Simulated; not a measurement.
# GaAs: optical spectrum from first principles

Aim: the dielectric function of GaAs, and the optical constants that follow from it.

Main program and level: unnamed code; DFT, PBE, plane-wave PAW, default files, scalar-relativistic, independent-particle optical response without local fields.

Experimental background.

For GaAs, zincblende (semi-insulating GaAs(001) reference substrate, 300 K), “Evidence of valence band perturbations in GaAsN/GaAs(001): A combined variable-angle spectroscopic ellipsometry and modulated photoreflectance investigation” (2008, arxiv:0805.2212) gives, by modulated photoreflectance, low-field lineshape fit: band gap (direct gap E0 at Gamma from PR) 1.418 ± 0.005 eV.

## (1) The starting structure

The structure is cubic, space group F-43m (No. 216). The conventional cell has a = 5.654 Å, b = 5.654 Å, c = 5.654 Å, α = 90.00°, β = 90.00°, γ = 90.00°. Nearest to As lie 4 Ga at 2.45 Å. Nearest to Ga lie 4 As at 2.45 Å. Farther neighbours are not listed.

Structure file:

```cif
data_structure
_symmetry_space_group_name_H-M 'F-43m'
_symmetry_Int_Tables_number 216
_cell_length_a 5.6537
_cell_length_b 5.6537
_cell_length_c 5.6537
_cell_angle_alpha 90.000
_cell_angle_beta 90.000
_cell_angle_gamma 90.000
_cell_volume 180.72
loop_
_atom_site_label
_atom_site_type_symbol
_atom_site_symmetry_multiplicity
_atom_site_Wyckoff_symbol
_atom_site_fract_x
_atom_site_fract_y
_atom_site_fract_z
_atom_site_occupancy
As1 As 4 c 0.25000 0.25000 0.25000 1
Ga1 Ga 4 a 0.00000 0.00000 0.00000 1
```

## (2) Ground state and bands

The self-consistent density comes first; it also tells whether there is a gap, which decides the occupations and the need for a Drude term.

This step: DFT, PBE, plane-wave PAW, default files, scalar-relativistic, ground state.

input.yaml

```yaml
crystal:
  lattice:
    - [0.0, 2.82685, 2.82685]
    - [2.82685, 0.0, 2.82685]
    - [2.82685, 2.82685, 0.0]
  atoms:
    - { symbol: As, position: [0.75, 0.75, 0.75] }
    - { symbol: Ga, position: [0.0, 0.0, 0.0] }
kpoints:
  mp_grid: { grid: [7, 7, 7] }
  band_path:
    path:
      - [[0.0, 0.0, 0.0], [0.5, 0.0, 0.5], [0.5, 0.25, 0.75], [0.375, 0.375, 0.75], [0.0, 0.0, 0.0], [0.5, 0.5, 0.5], [0.625, 0.25, 0.625], [0.5, 0.25, 0.75], [0.5, 0.5, 0.5], [0.375, 0.375, 0.75]]
      - [[0.625, 0.25, 0.625], [0.5, 0.0, 0.5]]
    npoints: 5
scf:
  occupations: { method: fermi_dirac, width: 0.05 }
  n_extra_bands: 6
hamiltonian:
  xc: pbe
  pseudopotentials: { kind: paw }
output:
  forces: true
  stress: true
  populations: true
  write_bands: true
```

The run is started by

```console
$ dft run input.yaml --threads 4 --pin off --max-ram 8192MiB --backend cpu --events-out ev --progress --plain --runs-dir out
```

Numbers of over 12 decimals in the logs are rounded to 6 here.

The log of the run:

```text
scf.n_extra_bands = 6 over 14 filled bands (N_el = 28.0): the run solves 20 bands
Engine: dft, aarch64-unknown-linux-gnu
Pseudopotentials: kind: paw
Pseudopotential: As, paw, valence charge 15, recommended cutoff 420 eV (normal), As.paw
Pseudopotential: Ga, paw, valence charge 13, recommended cutoff 420 eV (normal), Ga.paw
Functional definition: PBE
  parameter kappa = 0.804
  parameter beta = 0.066725
  exchange = pbe_x(kappa = kappa, mu = beta*pi^2/3)
  correlation = pbe_c(beta = beta)
Crystal: 2 atoms, lattice volume = 45.179 Å³
Basis set: ecut = 420 eV, 893 PW (Γ), exchange–correlation on 54×54×54 points (8 copies of the dense FFT grid, shifted against one another)
Bands: 20, of which v1, the nominal top of the filled ones, is band 14 counted from 1 (13 counted from 0)
Symmetry: 24 space group operations
Space group: F-43m (ITA 216), of the structure as read, at distance tolerance 3.6e-5 Å
k-points: 20 of 343 (time reversal used)
Non-local potential: As, projectors of the file, l = 0: 2, l = 1: 2, l = 2: 3, l = 3: 1
Non-local potential: Ga, projectors of the file, l = 0: 2, l = 1: 2, l = 2: 3, l = 3: 1
PAW form: soft (Blöchl's): semilocal exchange-correlation on the pseudo side does not see the compensation charge
PAW one-centre angular grid: As, 590 points (default); XC on 64 Gauss nodes
PAW one-centre angular grid: Ga, 590 points (default); XC on 64 Gauss nodes
Initial density: superposition of atomic densities (neutral atoms: chi_scale 0, normalization atom), corrected by the library's trained network
Initial wavefunctions: pseudopotential atomic-orbital guess
Functional: x = pbe(κ = 0.804, μ = 0.219515), c = pbe(β = 0.066725)
SCF iter   1: F=—  HF=-8639.829208 eV  |F-HF|=—  |Δ(HF+E_count)|=         —  Δρ=1.73e-3  dr2=2.13e-3  ethr=1.77e-3  ⟨swp⟩=5.7  Hψ=1904  notcnv=0  defer=1
preconditioner: auto → none  [insulator: Δε(μ)=0.507 eV  Ē_g=17.210 eV  σ=0.050 eV  W_gap=0.99  n_scr=14 (ndim 8)  ℏωp=23.4 eV  f_vac=0.086  D(μ)=0.00/eV (n_scr^D=0)  ε∞_Penn≈2.9]
SCF iter   2: F=—  HF=-8639.828366 eV  |F-HF|=—  |Δ(HF+E_count)|=   8.42e-4  Δρ=9.81e-4  dr2=3.76e-4  ethr=7.61e-6  ⟨swp⟩=2.0  Hψ=758  notcnv=0  defer=21
SCF iter   3: F=—  HF=-8639.828210 eV  |F-HF|=—  |Δ(HF+E_count)|=   1.56e-4  Δρ=2.63e-4  dr2=4.08e-5  ethr=1.34e-6  ⟨swp⟩=2.0  Hψ=550  notcnv=0  defer=21
SCF iter   4: F=—  HF=-8639.828241 eV  |F-HF|=—  |Δ(HF+E_count)|=   3.04e-5  Δρ=1.03e-4  dr2=4.92e-6  ethr=1.46e-7  ⟨swp⟩=2.0  Hψ=450  notcnv=0  defer=21
SCF iter   5: F=—  HF=-8639.828247 eV  |F-HF|=—  |Δ(HF+E_count)|=   6.15e-6  Δρ=2.12e-5  dr2=2.13e-7  ethr=1.76e-8  ⟨swp⟩=3.0  Hψ=645  notcnv=0  defer=21
SCF iter   6: F=-8639.828247 eV  HF=-8639.828247 eV  |F-HF|=3.35e-8  |Δ(HF+E_count)|=   2.22e-7  Δρ=6.53e-6  dr2=1.47e-8  ethr=3.57e-10  ⟨swp⟩=7.2  Hψ=1875  notcnv=0
SCF 1 converged in 6 iterations: F = -8639.828247 eV  dr2 = 1.47e-8
  greatest PAW one-centre occupation: 0.999 electrons in one spin orbital (limit 2), on the As atom at site 0 (counted from 0), in its partial waves of l = 2
NSCF: frozen V_eff on 52 k-points
SCF converged after 6 iterations
Free energy (F): -8639.828247 eV
Harris-Foulkes:  -8639.828247 eV  (|F-HF|=3.35e-8)
Internal energy: -8639.828211 eV  (E = F + TS)
E sigma→0 (E₀):  -8639.828229 eV
Entropy (-TS):   -0.000036 eV (-0.018 meV/atom)
Fermi energy:    8.471841 eV
--- Per-component energies (eV) ---
  E_band       = -311.889148
  E_kinetic    = 219.505931
  E_local      = -3915.596564  (includes V_loc(G=0)·N_el)
  E_nonlocal   = -245.753489
  E_hartree    = 1973.549091
  E_xc         = -148.492374
  E_vxc        = -137.528001  (∫ρ·V_xc dr)
  E_paw        = -3824.312882  (= ΣΔE_a)
  E_vpaw       = -179.612037  (= ΣTr[D̂ρ^β])
  E_aug_tail   = -0.000138  (compensation charges beyond the density's cutoff)
  E_ewald      = -2698.727786
  E_smearing   = -0.000036  (= −TS)
  E_closure    = 0.000000  (closes the sum)
  Σ components = -8639.828247   (vs F -8639.828247, Δ=0.00e0)
--- Forces (eV/Å), atoms counted from 1 ---
  atom   1  As     0.00000000     0.00000000     0.00000000
  atom   2  Ga    -0.00000000     0.00000000    -0.00000000
  max |Σ_I F_I| component: 1.64e-16 eV/Å
--- Stress (GPa, compression-positive) ---
        3.261503      -0.000000      -0.000000
       -0.000000       3.261503       0.000000
       -0.000000       0.000000       3.261503
  P = ⅓ Tr σ = 3.2615 GPa (32.615 kbar)
--- Band table (eV; the first three rows and the last of 20) ---
  k-point 0: bands = [... 10 lower, -4.5414, 8.1864, 8.1864, 8.1864, 8.7012, 11.9238, 11.9238, 11.9238, ... 2 higher]
  k-point 1: bands = [... 10 lower, -4.3039, 5.9024, 7.8905, 7.8905, 9.8150, 12.3563, 12.3563, 12.5738, ... 2 higher]
  k-point 2: bands = [... 10 lower, -3.6593, 3.4901, 7.3937, 7.3937, 9.5335, 12.8585, 12.8585, 14.7255, ... 2 higher]
  k-point 19: bands = [... 10 lower, -2.0633, 1.6116, 4.3822, 5.4189, 11.4985, 13.4049, 14.2026, 14.8819, ... 2 higher]
--- Löwdin populations: 2 sites ---
  site symbol       q [e]
     0     As     15.0142
     1     Ga     12.9448
  spilling = 0.001467 (of n_electrons = 28.000000)
```

Elapsed: 1.2 s, on 4 threads of Arm Neoverse V1, shared host; peak memory 0.34 GiB.

Reading the cycles: dr2 is the Hartree energy of the density residual (eV), the measure of convergence; HF is the Harris–Foulkes estimate of the energy, which meets the free energy F at convergence.

Numbers from this step:

```
free energy                  : -8639.8282 eV
Fermi energy                 : 8.472 eV
gap by band count            : 0.5149 eV
electrons                    : 28
symmetry operations          : 24
pressure                     : 3.262 GPa
volume                       : 45.18 Å³
gap on the path              : 0.5149 eV
least direct gap on the path : 0.5149 eV
```

There is a gap, 0.51 eV on the path, so no carriers' term is needed. The cell is left with a pressure of 3.3 GPa, as it stands unrelaxed at this level.

Electronic bands along the path, in eV, zero at the Fermi level; v1 is the highest filled band, c1 the lowest empty one:

| point | v4 | v3 | v2 | v1 | c1 | c2 | c3 | c4 |
| --- | --- | --- | --- | --- | --- | --- | --- | --- |
| Γ | -13.01 | -0.28 | -0.28 | -0.28 | 0.23 | 3.45 | 3.45 | 3.45 |
| 0.60 of the way | -11.72 | -5.15 | -2.32 | -2.32 | 1.43 | 2.65 | 7.18 | 7.18 |
| X | -10.51 | -7.10 | -2.96 | -2.96 | 1.18 | 1.38 | 9.89 | 9.89 |
| 0.60 of the way | -10.47 | -6.98 | -3.55 | -3.43 | 2.69 | 2.88 | 7.25 | 7.51 |
| W | -10.45 | -6.91 | -3.82 | -3.62 | 4.34 | 4.44 | 5.13 | 5.76 |
| 0.40 of the way | -10.49 | -6.91 | -3.99 | -3.22 | 3.03 | 4.44 | 6.04 | 6.50 |
| K | -10.55 | -6.91 | -4.14 | -2.54 | 1.68 | 4.35 | 7.67 | 7.78 |
| 0.40 of the way | -11.63 | -5.54 | -3.31 | -1.28 | 2.48 | 5.01 | 5.03 | 5.35 |
| Γ | -13.01 | -0.28 | -0.28 | -0.28 | 0.23 | 3.45 | 3.45 | 3.45 |
| 0.40 of the way | -12.56 | -3.58 | -0.79 | -0.79 | 1.30 | 4.15 | 4.15 | 4.88 |
| L | -11.25 | -6.92 | -1.43 | -1.43 | 0.72 | 4.36 | 4.36 | 7.47 |
| 0.40 of the way | -11.08 | -6.82 | -2.87 | -1.76 | 1.97 | 4.16 | 5.17 | 7.66 |
| U | -10.55 | -6.91 | -4.14 | -2.54 | 1.68 | 4.35 | 7.67 | 7.78 |
| 0.60 of the way | -10.49 | -6.91 | -3.99 | -3.22 | 3.03 | 4.44 | 6.04 | 6.50 |
| W | -10.45 | -6.91 | -3.82 | -3.62 | 4.34 | 4.44 | 5.13 | 5.76 |
| 0.40 of the way | -10.78 | -6.76 | -3.81 | -2.53 | 3.10 | 3.97 | 6.12 | 7.42 |
| L | -11.25 | -6.92 | -1.43 | -1.43 | 0.72 | 4.36 | 4.36 | 7.47 |
| 0.40 of the way | -11.08 | -6.82 | -2.87 | -1.76 | 1.97 | 4.16 | 5.17 | 7.66 |
| K | -10.55 | -6.91 | -4.14 | -2.54 | 1.68 | 4.35 | 7.67 | 7.78 |
| jump to U | -10.55 | -6.91 | -4.14 | -2.54 | 1.68 | 4.35 | 7.67 | 7.78 |
| 0.40 of the way | -10.50 | -7.03 | -3.64 | -2.81 | 1.42 | 2.65 | 8.65 | 8.88 |
| X | -10.51 | -7.10 | -2.96 | -2.96 | 1.18 | 1.38 | 9.89 | 9.89 |

The electronic bands as a text plot (rows in eV, shown from -8.3 to 6.2 only):

```
    5.9 |            +++  ++                 +   ++ +      +
    5.3 |   +         +     ++++            + +  +++ ++   + +
    4.7 |             ++    ++       +     + +   ++    + + +
    4.1 | ++            ++    +++    ++++++++  ++ +++++++++  +
    3.5 |+           ++         +++++            + +          +
    2.9 | +++++     +  +                            +
    2.3 |   +      +      ++++++             +  +    ++    +
    1.7 | ++ ++++ ++    ++      +           + ++          + +++++
    1.1 |      ++++                ++++++  +           + +     ++
    0.5 |+                       ++      ++             +
   -0.1 |*                      ***
   -0.7 | **                  ***  ***
   -1.3 |   *               **        ******           ***
   -1.9 | **              **  ***  **      ***       *** ***
   -2.5 |    ****       **                    **    *       ***
   -3.1 |        ****  *    **              *   *  * **   *    **
   -3.7 |   *       ****      **     *       *   ****      *  *
   -4.4 |               ****                  ***           **
   -5.0 |    **                       **
   -5.6 |                   **
   -6.2 |                               *
   -6.8 |      **  *********             ***********************
   -7.4 |        **                                             *
   -8.0 |
         Γ       X    W  K        Γ      L     U  W     L   K|U X
```

## (3) Spectrum

With the density converged, the vertical transitions are summed over the zone.

This step: DFT, PBE, plane-wave PAW, default files, scalar-relativistic, independent-particle optical response without local fields.

input.yaml, the sections that differ from step 2:

```yaml
kpoints:
  mp_grid: { grid: [7, 7, 7] }
scf:
  occupations: { method: fixed }
output:
  optics:
    e_range: [0, 14]
    de: 0.05
    sigma: 0.1
    nscf_kmesh: { grid: [8, 8, 8] }
    bands: { spectra_wanted_up_to: 14 }
# crystal, hamiltonian: as in step 2
```

The log of the run:

```text
[...]
Crystal: 2 atoms, lattice volume = 45.179 Å³
Basis set: ecut = 420 eV, 893 PW (Γ)
Bands: 18, of which v1, the nominal top of the filled ones, is band 14 counted from 1 (13 counted from 0)
Symmetry: 24 space group operations
[...]
k-points: 20 of 343 (time reversal used)
[...]
SCF iter   1: F=—  HF=-8639.829289 eV  |F-HF|=—  |Δ(HF+E_count)|=         —  Δρ=1.65e-3  dr2=2.05e-3  ethr=1.77e-3  ⟨swp⟩=4.8  Hψ=1488  notcnv=0  defer=33
[...]
SCF iter   8: F=-8639.828238 eV  HF=-8639.828238 eV  |F-HF|=2.55e-11  |Δ(HF+E_count)|=  1.42e-10  Δρ=2.03e-7  dr2=8.41e-12  ethr=1.00e-12  ⟨swp⟩=3.0  Hψ=1537  notcnv=0
SCF 1 converged in 8 iterations: F = -8639.828238 eV  dr2 = 8.41e-12
[...]
NSCF: frozen V_eff on 29 k-points
output.optics: what the bands over the 30 summed would add to eps1, eps2 and the energy-loss function is held between a lower and an upper bound (7 Lanczos steps). eps1, eps2 and their loss function (loss_summed_bands) are given on every row as the summed bands alone make them. Along an axis, on a row where the two bounds hold the loss function to about 1 % of the greater of itself and 0.5 % of |1/eps|, its cell (loss_completed) is given, with the completed eps1 and eps2 that it is formed of (a cell that is left empty reads nan in the table and null in the record). The two bounds hold it so along every axis on all 281 rows up to 14.000 eV. [rest of the remark cut]
SCF converged after 8 iterations
Free energy (F): -8639.828238 eV
[...]
Internal energy: -8639.828238 eV  (E = F + TS)
E sigma→0 (E₀):  -8639.828238 eV
Fermi energy:    8.186365 eV
[...]
--- Band table (eV; the first three rows and the last of 20) ---
  k-point 0: bands = [... 10 lower, -4.5414, 8.1864, 8.1864, 8.1864, 8.7012, 11.9238, 11.9238, 11.9238]
  k-point 1: bands = [... 10 lower, -4.3039, 5.9024, 7.8905, 7.8905, 9.8150, 12.3563, 12.3563, 12.5737]
  k-point 2: bands = [... 10 lower, -3.6593, 3.4901, 7.3937, 7.3937, 9.5334, 12.8585, 12.8585, 14.7254]
  k-point 19: bands = [... 10 lower, -2.0632, 1.6116, 4.3822, 5.4189, 11.4985, 13.4049, 14.2025, 14.8818]
```

The job ended after 6.5 s (4 threads; peak memory 0.61 GiB).

Numbers from this step:

```
electronic dielectric constant ε∞, mean over x, y and z (by symmetry where fewer were run)                                                          : 14.19
absorption onset, first axis (α over 10⁴ cm⁻¹, or the direct gap if that lies higher)                                                               : 0.6994 eV
main peak of Im epsilon, first axis                                                                                                                 : 4.241 eV
photocurrent from vertical transitions in a film 500 nm thick on a perfect mirror (two passes), AM1.5G, no front reflection, all carriers collected : 58.74 mA/cm²
least direct gap on the mesh                                                                                                                        : 0.5148 eV
bands summed                                                                                                                                        : 30
spectra valid up to                                                                                                                                 : 22.63 eV
program's estimate of the k-sum error in Im epsilon                                                                                                 : 0.49 %
electrons in the f-sum                                                                                                                              : 9.523
```

The Im ε, any direction has structure finer than the step of the table below, so its rows give means over 0.5 eV, whole bins alone (the curve runs from 0 to 14 eV). Peaks (eV: height): 2.25: 17.1, 4.25: 38.5.

Im ε, any direction against photon energy; means over each step:

photon energy (eV), Im ε, any direction and a bar:
```
      0.5        0.5 
      1.0        1.6 #
      1.5        2.4 ##
      2.0        8.1 #########
      2.5       14.8 ##################
      3.0       11.3 #############
      3.5       11.8 ##############
      4.0       25.0 ##############################
      4.5       22.1 ##########################
      5.0       11.7 ##############
      5.5       10.1 ############
      6.0        8.3 ##########
      6.5        5.4 ######
      7.0        3.9 ####
      7.5        2.9 ###
      8.0        2.4 ##
      8.5        2.3 ##
      9.0        1.9 ##
      9.5        1.5 #
     10.0        1.2 #
     10.5        1.0 #
     11.0        0.9 #
     11.5        0.7 
     12.0        0.6 
     12.5        0.5 
     13.0        0.4 
     13.5        0.4
```

[end of part 1 of 2]

[Logs are printed without paths, hosts, clocks, repeated set-up lines and the standing remarks that a program may print on its own settings, such as how far it seeks lower states.]

[Hosts, paths, dates, database ids (printed as entryN), source tags and the programs' standing remarks are cut or masked in the printed files.]
